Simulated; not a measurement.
# ZnS (F-43m): Sn_Zn, q = +1, part 3 of 3

How does the lattice of ZnS (F-43m) respond to Sn_Zn at charge +1, and which states lie at the filling edge? The model is a cell of 54 host atoms with 1 Zn taken out and 1 Sn put in.

Plane-wave PAW DFT, r2SCAN; relaxation and single points of a defect supercell at fixed charge in a uniform background.

So far. Step 3 (Single point on the relaxed structure): Under r2SCAN at the first k-point of a 2×2×2 shifted mesh, the highest filled state is spin up, spread over 7 of 54 atoms, and the lowest empty one, 0.57 eV above it, is spin down, spread over 7 of 54 atoms.

## 3. Single point on the relaxed structure (continued)

Level of this step: plane-wave PAW DFT, r2SCAN; single point of a charged defect supercell on the structure relaxed with r2SCAN; PAW set soft_1.

Electrostatic potential energy in the ac plane at fractional y = 0.333, through the centre, with atoms of Zn and Sn within 0.45 Å of it. With pseudopotentials it is smooth inside the atoms' cores, unlike the true potential.

Ten even steps from '_' (-58 eV) to '@' (10 eV), each cell a mean:
```
__..==%%@@@@@@@@%%==..__--##@@@@%%@@@@%%++..__--##@@@@@@@@@@**::
++==**%%@@%%##%%%%%%##++**%%@@@@%%##%%@@%%##++**%%@@%%%%##%%@@##
@@@@@@@@@@%%##**##@@@@@@@@@@@@@@@@%%%%%%@@@@@@@@@@@@@@%%**##%%@@
@@@@@@@@@@@@@@%%%%%%@@@@@@@@@@@@@@@@@@@@@@@@@@@@@@@@@@@@%%%%%%@@
@@@@@@@@@@@@@@@@@@@@@@@@@@@@@@@@@@@@@@%%@@@@@@@@@@@@@@@@@@@@@@@@
%%@@@@@@@@@@@@@@%%##%%@@@@@@@@@@@@@@%%******%%@@@@@@@@@@@@%%####
--**@@@@@@@@@@%%++::::++%%@@@@@@@@@@##++**##++##@@@@@@@@@@##==::
__..++@@@@@@@@@@++..____==%%@@@@@@@@##++%%@@@@++##@@@@@@@@%%==__
____--##@@@@@@@@%%++..__::**@@@@@@@@@@##++%%%%**++%%@@@@@@@@##--
**++**%%@@%%####%%%%##++++##@@@@%%%%%%%%%%**++++**%%@@@@%%%%@@%%
@@@@@@@@@@@@##**##%%@@@@@@@@@@@@%%####%%@@@@%%%%%%@@@@@@%%##%%@@
@@@@@@@@@@@@@@%%%%%%@@@@@@@@@@@@@@%%%%%%@@@@@@@@@@@@@@@@%%%%%%@@
@@@@@@@@@@@@@@@@@@@@@@@@@@@@@@@@@@@@@@@@@@@@@@@@@@@@@@@@@@@@@@@@
@@@@@@@@@@@@@@@@%%##%%@@@@@@@@@@@@@@@@%%%%%%@@@@@@@@@@@@@@@@%%%%
++##@@@@@@@@@@%%**--::++%%@@@@@@@@@@%%++----**%%@@@@@@@@@@%%++--
__::**@@@@@@@@@@**..____--%%@@@@@@@@%%++____..++%%@@@@@@@@%%--__
____==%%@@@@@@@@%%++..__::**@@@@@@@@@@##--____::##@@@@@@@@@@**::
==--++%%@@%%####%%%%##++++##@@@@%%##%%%%%%**==++##@@@@%%##%%%%##
@@%%%%@@@@@@##**##%%@@@@@@@@@@@@%%##**%%@@@@%%%%@@@@@@%%**##%%@@
@@@@@@@@@@@@@@%%%%%%@@@@@@@@@@@@@@%%%%%%@@@@@@@@@@@@@@@@%%%%%%@@
@@@@@@@@@@@@@@@@@@@@@@@@@@@@@@@@@@@@@@@@@@@@@@@@@@@@@@@@@@@@@@@@
@@@@@@@@@@@@@@@@####%%@@@@@@@@@@@@@@@@####%%@@@@@@@@@@@@@@%%%%%%
==##@@@@@@@@@@%%==::::++%%@@@@@@@@@@%%==::::++%%@@@@@@@@@@##--::
__::##@@@@@@@@%%++______==%%@@@@@@@@%%++______==%%@@@@@@@@##--__
```
Columns run along a (11.4 Å; values clipped at the 3rd and 97th percentile), rows up along c (11.4 Å). Atoms in or near the plane, at fractional coordinates: Zn at (0.00, 0.00), Zn at (0.01, 0.32), Zn at (0.01, 0.67), Zn at (0.32, 0.01), Zn at (0.33, 0.33), Zn at (0.33, 0.67), Zn at (0.67, 0.01), Zn at (0.67, 0.33), Sn at (0.67, 0.67).

Valence density in the ac plane at fractional y = 0.333, through the centre, with atoms of Zn and Sn within 0.45 Å of it. It is the smooth field of the valence electrons, not physical close to the nuclei.

Ten steps, logarithmic in the rise over the least value, from '_' (0 e/Å³) to '@' (31 e/Å³), each cell a mean:
```
%%##--............==####==::............--####==::..........::**
----::....::::::::..::--::......::::::....::--::....::::::::..::
..______....::::::....________....::::....________....::::::::..
__________....::::....__________..........____________..::::::..
______________........______________......______________........
..____________....::..______________..::::::..____________....::
++::__________..--++**--..__________..==****==::__________..--++
@@##--..______..--##@@%%==..________..==**####++::________..==%%
%%##==............==####++::..........::==**##++--..........::++
::--::....::::::::..::--::......::::::....--==--::..............
..______....::::::....________..::::::::................::::::..
..________....::::::..__________..::::::..____________....::::..
______________........____________........______________........
..______________......______________........______________......
--..__________..::==++--..__________..::====::..__________..--==
@@**::________..::**@@%%++..________..--##@@##--..________..==%%
@@%%==............--##%%**::..........::++%%%%++::..........::**
--==--....::::::::..::----::....::::::....--==--::..::::::::..::
............::::::......______..::::::::..............::::::::..
__________....::::....__________....::::....__________..::::::..
______________........____________..........____________........
..____________....::..______________....::..______________......
==::__________..--****--..__________..--++**--..__________::==++
@@**::________..--##@@%%--..________..--##@@%%==..________..++%%
```
Columns run along a (11.4 Å), rows up along c (11.4 Å). Atoms in or near the plane, at fractional coordinates: Zn at (0.00, 0.00), Zn at (0.01, 0.32), Zn at (0.01, 0.67), Zn at (0.32, 0.01), Zn at (0.33, 0.33), Zn at (0.33, 0.67), Zn at (0.67, 0.01), Zn at (0.67, 0.33), Sn at (0.67, 0.67).

From the caveats of place-levels on the r2SCAN run of this state at a 2×2×2 shifted mesh, each cut to its opening words:

- charge +1 (1 μB): its sublattices stand up to 0.0071 Å off the host's, which by the two runs' forces adds about +0.01 eV to its energy against the host's, and moves the band [...]
- charge +1 (1 μB): flagged: stability check not made

## 4. Summary of results

```yaml
charge: +1
total_moment: 1.00 μB, locked in the input
energy_gained_in_the_first_finished_relaxation_of_this_state_as_set_up: 1.70 eV, from the randomly displaced start
largest_displacement_from_the_ideal_sites: 0.24 Å
neighbours_of_sn47: S 2.53, S 2.54, S 2.54, S 2.54, Zn 3.81, Zn 3.81, Zn 3.81 Å
correction_by_place_levels_image_charge_and_alignment_r2scan: 0.37 eV
move_of_sn47_off_its_site: 0.09 Å
highest_filled_state_at_the_first_k_point: spin up, spread over 7 of 54 atoms
lowest_empty_state_at_the_first_k_point: 0.57 eV above it, spin down, spread over 7 of 54 atoms
largest_moment_in_an_atom_s_sphere: 0.16 μB on Sn47
largest_contact_hyperfine_coupling: -16507 MHz (119Sn, Sn47)
```

In words: At charge +1 the cell relaxes by 1.70 eV from its start (a figure that depends in part on that start) in its first finished relaxation; after the last one (r2SCAN) atoms stand up to 0.24 Å from the ideal sites; at the first k-point the highest filled state is spread over 7 of 54 atoms and the lowest empty one lies 0.57 eV above it. place-levels (r2SCAN) holds charge +1 at 1 μB, and puts (+2/+1) at 1.15 eV and (+1/0) at 1.54 eV above the valence top, with a gap of 2.70 eV. The energy fell by 1.701 eV from the randomly displaced start; against the sites as typed, S40 ends farthest off, by 0.24 Å, once the mean shift is taken out. Against a neutral run at the same places, place-levels reads the difference in charge as narrow (0.83 Å where it is widest against the cell, wide from 1.62 Å); the carrier so read can be that of either run. Limits: r2SCAN makes the gap too small and tends to spread out bound carriers; spin–orbit coupling, which can matter with heavy atoms, is left out; force components of up to 0.13 eV/Å remain in a run at the final settings.

Wall times in the study that this comes from, which may hold more runs than are used here, on shared hosts:

| run | level | formula | atoms | charge | k-mesh | cutoff | hardware | runs | wall time |
| --- | --- | --- | --- | --- | --- | --- | --- | --- | --- |
| relaxation of atoms | r2SCAN, spin-polarised | Zn26SnS27 | 54 | -1 to +1 | 1×1×1 | 500 eV | 4 threads of Arm Neoverse V1 | 2 | 8.2 to 17 min each |
| relaxation of atoms | r2SCAN | Zn26SnS27 | 54 | 0 to +2 | 1×1×1 | 500 eV | 4 threads of Arm Neoverse V1 | 2 | 3.3 to 4.1 min each |
| write-host-input (post-processing) | r2SCAN | ZnS | 2 | 0 | – | – | 4 threads of Arm Neoverse V1 | 2 | 0.66 to 0.86 s each |
| relaxation of atoms and bands | r2SCAN | ZnS | 2 | 0 | 3×3×3 | 500 eV | 4 threads of Arm Neoverse V1 | 1 | 2.8 s |
| SCF and fields at the nuclei, from a saved state | r2SCAN, spin-polarised | Zn26SnS27 | 54 | -1 to +1 | 2×2×2 | 500 eV | 4 threads of Arm Neoverse V1 | 2 | 8 to 8.5 min each |
| SCF, from a saved state | r2SCAN | Zn26SnS27 | 54 | 0 to +2 | 2×2×2 | 500 eV | 4 threads of Arm Neoverse V1 | 5 | 3 to 3.4 min each |
| SCF and bands | r2SCAN | ZnS | 2 | 0 | 6×6×6 | 500 eV | 4 threads of Arm Neoverse V1 | 1 | 2.7 s |
| place-levels (post-processing) | r2SCAN | Zn26SnS27 | 54 | 0 | – | – | 4 threads of Arm Neoverse V1 | 2 | 0.14 to 0.46 s each |
| cell relaxation | r2SCAN | ZnS | 2 | 0 | 9×9×9 | 500 eV | 4 threads of Arm Neoverse N1 | 1 | 6.3 s |
| DFPT phonons | PBEsol | ZnS | 2 | 0 | 8×8×8 | 420 eV | 4 threads of Arm Neoverse N1 | 1 | 22 s |
| SCF | r2SCAN | ZnS | 2 to 54 | 0 | 1×1×1 to 9×9×9 | 500 eV | 4 threads of Arm Neoverse N1 | 2 | 1.9 to 42 s each |
| cell relaxation | r2SCAN | Zn; Sn; S | 2 to 24 | 0 | 6×3×2 to 17×17×8 | 500 eV | 2 threads of Arm Neoverse V2 | 3 | 18 s to 6.1 min each |

Each time is that of one step. Some steps read the files of earlier runs, which need not all be listed here.

[Logs are printed without paths, hosts, clocks, repeated set-up lines and the standing remarks that a program may print on its own settings, such as how far it seeks lower states.]

[Hosts, paths, dates, database ids (printed as entryN), source tags and the programs' standing remarks are cut or masked in the printed files.]

[A defect's name tells the site on which it was built; relaxed atoms can leave that site.]

[For some hosts the program warned that the k-mesh of the response run may be too coarse for force constants and the static dielectric constant; such warnings are not shown here.]
